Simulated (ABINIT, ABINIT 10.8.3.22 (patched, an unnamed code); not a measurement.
# BaS (Fm-3m): one start, several treatments of the self-energy

How much does the gap of BaS (Fm-3m) depend on the approximation to the self-energy?

Method: LDA and many-body steps on it, plane waves, in ABINIT 10.8.3.22 (patched build).

This is a report of a sequence of runs, with most program output left out.

## Step 1: The starting structure

Symmetry: Fm-3m, No. 225, cubic system. Conventional cell: a = 6.388 Å, b = 6.388 Å, c = 6.388 Å, α = 90.00°, β = 90.00°, γ = 90.00°. Nearest to Ba lie 6 S at 3.19 Å. Nearest to S lie 6 Ba at 3.19 Å. Farther neighbours and most contacts between anions are not listed.

The cell and positions come from the Crystallography Open Database and are kept as given unless a step says otherwise. Spin-orbit coupling is left out unless a step names it.

## Step 2: Empty states on the mesh, 4×4×4 mesh, 123 bands

This step: ABINIT 10.8.3.22 (patched build); DFT, LDA, plane waves, norm-conserving pseudopotentials.

The sums over transitions need many empty states on a uniform mesh; this step solves for them.

run.abi reads:

```
acell 3*1.0 Angstrom
rprim 
  0.000000000000 3.193750000000 3.193750000000
  3.193750000000 0.000000000000 3.193750000000
  3.193750000000 3.193750000000 0.000000000000
ntypat 2
znucl 56 16
natom 2
typat 1 2
xred 
  0.000000000000 0.000000000000 0.000000000000
  0.500000000000 0.500000000000 0.500000000000
pp_dirpath "pseudos"
pseudos "Ba.upf, S.upf"
ecut 21
ngkpt 4 4 4
nshiftk 1
shiftk 0 0 0
kptopt 1
chksymbreak 0
iscf -2
irdden 1
istwfk *1
nband 123
nbdbuf 10
tolwfr 1e-09
nstep 60
prtvol 0
indata_prefix "in"
outdata_prefix "out"
tmpdata_prefix "tmp"
```

Started as:

```
abinit run.abi > log
```

Elapsed: 42 s, on 1 MPI rank of Arm Neoverse V2, shared host; peak memory 0.09 GiB.

Numbers from this step:

```yaml
gap: 1.948 eV
k_of_the_valence_top: 0, 0, 0
k_of_the_conduction_bottom: 0.5, 0.5, 0
least_direct_gap: 2.079 eV
k_points_computed: 8
lowest_point_of_the_top_converged_band_above_the_valence_top: 70.2808 eV
```

On this mesh the gap is 1.948 eV.

The density comes from a self-consistent run that is not shown.

## Step 3: Screening, 4×4×4 mesh, 51 bands, screening to 114.3 eV

The RPA dielectric matrix is built and inverted for each q.

This step: RPA screening on LDA, plane waves, norm-conserving pseudopotentials.

run.abi: that of step 2 with these lines changed.

```diff
@@ -20,10 +20,11 @@
 chksymbreak 0
-iscf -2
-irdden 1
 istwfk *1
-nband 123
-nbdbuf 10
-tolwfr 1e-09
-nstep 60
-prtvol 0
+occopt 1
+irdwfk 1
+optdriver 3
+nband 51
+ecuteps 4.2
+inclvkb 2
+awtr 1
+symchi 1
 indata_prefix "in"
```

Started as:

```
abinit run.abi > log
```

It took 15 s on 1 MPI rank; peak memory 0.18 GiB.

Numbers from this step:

- ε∞ with local fields, on this mesh, along the program's q direction: 5.107
- the same without local fields: 5.999
- plasma frequency: 18.40 eV
- plane waves in the screening matrix: 169

Local fields lower ε∞ by 15 %.

## Step 4: G0W0, Godby-Needs plasmon pole

The self-energy is evaluated for the states that the input lists, and the levels follow from it, in one-shot runs by the linearised quasiparticle equation.

This step: G0W0 on LDA, plane waves, norm-conserving pseudopotentials.

run.abi: that of step 3 with these lines changed.

```diff
@@ -23,8 +23,17 @@
 irdwfk 1
-optdriver 3
+optdriver 4
 nband 51
+gwcalctyp 0
+ecutsigx 21
+symsigma 1
+nkptgw 2
+kptgw 
+  0.0000000000 0.0000000000 0.0000000000
+  0.5000000000 0.5000000000 0.0000000000
+bdgw 
+  6 12
+  7 10
 ecuteps 4.2
-inclvkb 2
-awtr 1
-symchi 1
+irdscr 1
+ppmodel 1
 indata_prefix "in"
```

Started as:

```
abinit run.abi > log
```

Wall time 8.3 s (1 MPI rank); peak memory 0.19 GiB.

This step gave:

* G0W0 gap on the points computed: 3.393 eV
* starting gap on the mesh: 1.948 eV
* k of the valence top: 0, 0, 0
* k of the conduction bottom: 0.5, 0.5, 0
* Z at the valence top: 0.77
* Z at the conduction bottom: 0.824
* least direct G0W0 gap on the computed points: 3.539 eV

The gap on the mesh goes from 1.95 eV to 3.39 eV, a correction of +1.44 eV.

## Step 5: G0W0, Engel-Farid plasmon pole

run.abi: that of step 4 with these lines changed.

```diff
@@ -37,3 +37,3 @@
 irdscr 1
-ppmodel 1
+ppmodel 4
 indata_prefix "in"
```

Started as:

```
abinit run.abi > log
```

Wall time 4.2 s (1 MPI rank); peak memory 0.19 GiB.

This step gave:

- G0W0 gap on the points computed: 3.421 eV
- starting gap on the mesh: 1.948 eV
- k of the valence top: 0, 0, 0
- k of the conduction bottom: 0.5, 0.5, 0
- Z at the valence top: 0.787
- Z at the conduction bottom: 0.833
- least direct G0W0 gap on the computed points: 3.571 eV

Against G0W0 in ABINIT (4×4×4 mesh, 51 bands, screening to 114.3 eV, Godby-Needs plasmon pole), the gap moves by +0.028 eV.

## Step 6: G0W0, Hybertsen-Louie plasmon pole

run.abi: that of step 5 with these lines changed.

```diff
@@ -37,3 +37,3 @@
 irdscr 1
-ppmodel 4
+ppmodel 2
 indata_prefix "in"
```

Started as:

```
abinit run.abi > log
```

Elapsed: 8.1 s, on 1 MPI rank; peak memory 0.19 GiB.

Numbers from this step:

```
G0W0 gap on the points computed              : 3.399 eV
starting gap on the mesh                     : 1.948 eV
k of the valence top                         : 0, 0, 0
k of the conduction bottom                   : 0.5, 0.5, 0
least direct G0W0 gap on the computed points : 3.541 eV
```

Against G0W0 in ABINIT (4×4×4 mesh, 51 bands, screening to 114.3 eV, Godby-Needs plasmon pole), the gap moves by +0.006 eV.

## Step 7: One-shot COHSEX

This step: one-shot COHSEX on LDA, plane waves, norm-conserving pseudopotentials.

run.abi: that of step 6 with these lines changed.

```diff
@@ -25,3 +25,3 @@
 nband 51
-gwcalctyp 0
+gwcalctyp 7
 ecutsigx 21
@@ -37,3 +37,2 @@
 irdscr 1
-ppmodel 2
 indata_prefix "in"
```

Started as:

```
abinit run.abi > log
```

It took 2.2 s on 1 MPI rank; peak memory 0.15 GiB.

Numbers from this step:

```
quasiparticle gap on the points computed              : 4.508 eV
starting gap on the mesh                              : 1.948 eV
k of the valence top                                  : 0, 0, 0
k of the conduction bottom                            : 0.5, 0.5, 0
least direct quasiparticle gap on the computed points : 4.637 eV
```

Against G0W0 in ABINIT (4×4×4 mesh, 51 bands, screening to 114.3 eV, Godby-Needs plasmon pole), the gap moves by +1.115 eV.

## Step 8: One-shot Hartree-Fock

This step: one-shot Hartree-Fock on LDA, plane waves, norm-conserving pseudopotentials.

run.abi: that of step 7 with these lines changed.

```diff
@@ -24,4 +24,4 @@
 optdriver 4
-nband 51
-gwcalctyp 7
+nband 12
+gwcalctyp 5
 ecutsigx 21
@@ -35,4 +35,4 @@
   7 10
-ecuteps 4.2
-irdscr 1
+ixc_sigma 40
+fftgw 31
 indata_prefix "in"
```

Started as:

```
abinit run.abi > log
```

Run time: 2 s. Hardware: 1 MPI rank; peak memory 0.14 GiB.

This step gave:

- quasiparticle gap on the points computed: 9.222 eV
- starting gap on the mesh: 1.948 eV
- k of the valence top: 0, 0, 0
- k of the conduction bottom: 0.5, 0.5, 0
- least direct quasiparticle gap on the computed points: 9.409 eV

Against G0W0 in ABINIT (4×4×4 mesh, 51 bands, screening to 114.3 eV, Godby-Needs plasmon pole), the gap moves by +5.829 eV.

## Step 9: Screening, 4×4×4 mesh, 51 bands, screening to 114.3 eV

This step: RPA screening on LDA, plane waves, norm-conserving pseudopotentials.

run.abi: that of step 8 with these lines changed.

```diff
@@ -23,16 +23,14 @@
 irdwfk 1
-optdriver 4
-nband 12
-gwcalctyp 5
-ecutsigx 21
-symsigma 1
-nkptgw 2
-kptgw 
-  0.0000000000 0.0000000000 0.0000000000
-  0.5000000000 0.5000000000 0.0000000000
-bdgw 
-  6 12
-  7 10
-ixc_sigma 40
-fftgw 31
+optdriver 3
+nband 51
+ecuteps 4.2
+inclvkb 2
+awtr 1
+symchi 1
+gwcalctyp 2
+nfreqre 16
+freqremax 40 eV
+nfreqim 8
+spmeth 1
+nomegasf 120
 indata_prefix "in"
```

Started as:

```
abinit run.abi > log
```

The job ended after 27 s (1 MPI rank; peak memory 0.24 GiB).

This step gave:

| Quantity | Value |
| --- | --- |
| ε∞ with local fields, on this mesh, along the program's q direction | 5.126 |
| the same without local fields | 6.022 |
| plasma frequency | 18.40 eV |
| plane waves in the screening matrix | 169 |

## Step 10: G0W0, contour deformation

This step: G0W0 on LDA, plane waves, norm-conserving pseudopotentials.

run.abi: that of step 9 with these lines changed.

```diff
@@ -23,14 +23,16 @@
 irdwfk 1
-optdriver 3
+optdriver 4
 nband 51
+gwcalctyp 2
+ecutsigx 21
+symsigma 1
+nkptgw 2
+kptgw 
+  0.0000000000 0.0000000000 0.0000000000
+  0.5000000000 0.5000000000 0.0000000000
+bdgw 
+  6 12
+  7 10
 ecuteps 4.2
-inclvkb 2
-awtr 1
-symchi 1
-gwcalctyp 2
-nfreqre 16
-freqremax 40 eV
-nfreqim 8
-spmeth 1
-nomegasf 120
+irdscr 1
 indata_prefix "in"
```

Started as:

```
abinit run.abi > log
```

Run time: 6 s. Hardware: 1 MPI rank; peak memory 0.28 GiB.

This step gave:

| Quantity | Value |
| --- | --- |
| G0W0 gap on the points computed | 3.356 eV |
| starting gap on the mesh | 1.948 eV |
| k of the valence top | 0, 0, 0 |
| k of the conduction bottom | 0.5, 0.5, 0 |
| least direct G0W0 gap on the computed points | 3.504 eV |

Against G0W0 in ABINIT (4×4×4 mesh, 51 bands, screening to 114.3 eV, Godby-Needs plasmon pole), the gap moves by −0.037 eV.

## Step 11: The runs together

Times are wall times on 1 MPI rank of Arm Neoverse V2, shared host, good to a factor of about two. A run's time includes the screening step that it read.

```csv
run,mesh,bands,screening cutoff (eV),DFT gap (eV),gap on the mesh (eV),direct (eV),ε∞ used,time
"G0W0, Godby-Needs plasmon pole",4×4×4,51,114.3,1.948,3.393,3.539,5.11,23 s
"G0W0, Engel-Farid plasmon pole",4×4×4,51,114.3,1.948,3.421,3.571,5.11,19 s
"G0W0, Hybertsen-Louie plasmon pole",4×4×4,51,114.3,1.948,3.399,3.541,5.11,23 s
one-shot COHSEX,4×4×4,51,114.3,1.948,4.508,4.637,5.11,17 s
one-shot Hartree-Fock,4×4×4,-,-,1.948,9.222,9.409,-,2 s
"G0W0, contour deformation",4×4×4,51,114.3,1.948,3.356,3.504,5.13,33 s
```

## Step 12: Results

| Quantity | Value |
| --- | --- |
| G0W0, Godby-Needs plasmon pole | 3.393 eV |
| G0W0, Engel-Farid plasmon pole | 3.421 eV |
| G0W0, Hybertsen-Louie plasmon pole | 3.399 eV |
| one-shot COHSEX | 4.508 eV |
| one-shot Hartree-Fock | 9.222 eV |
| G0W0, contour deformation | 3.356 eV |
| known limits | not at the basis limit; no spin-orbit coupling |

**Reading.** G0W0, Engel-Farid plasmon pole: +0.028 eV against G0W0, Godby-Needs plasmon pole. G0W0, Hybertsen-Louie plasmon pole: +0.006 eV against G0W0, Godby-Needs plasmon pole. One-shot COHSEX: +1.115 eV against G0W0, Godby-Needs plasmon pole. One-shot Hartree-Fock: +5.829 eV against G0W0, Godby-Needs plasmon pole. G0W0, contour deformation: −0.037 eV against G0W0, Godby-Needs plasmon pole. Bare exchange alone opens the gap to 9.22 eV; against G0W0, correlation takes back 5.83 eV. Static COHSEX lies above G0W0: it lacks the factor Z and overstates the Coulomb hole of the filled states. Bands and cutoff are finite, so the gap is not at the basis limit. The miss can reach some tenths of an eV and take either sign; the mesh is an error of its own. In the G0W0 runs levels were corrected at 2 k points alone, so a gap called «on the mesh» is the least over those, and an edge elsewhere would be missed. The many-body steps are scalar-relativistic: spin-orbit coupling is not in them.

[Paths, hosts, dates, memory and timing lines, banners, echoed tables and standing remarks are left out of the program output.]

[Logs are printed without paths, hosts, clocks, repeated set-up lines and the standing remarks that a program may print on its own settings, such as how far it seeks lower states.]

[Runs of the session that timed out or met a known fault of the program may be left out.]

[Hosts, paths, dates, database ids (printed as entryN), source tags and the programs' standing remarks are cut or masked in the printed files.]

[G0W0 gaps are taken among the corrected bands and points alone; a level outside them can change the order at an edge.]

[Where the unnamed code stands beside ABINIT at settings called matched, ABINIT's density can come from a denser mesh and the files from another edition; pairs whose starting gaps differed by over 0.03 eV were left out, so agreement reads better than it is.]
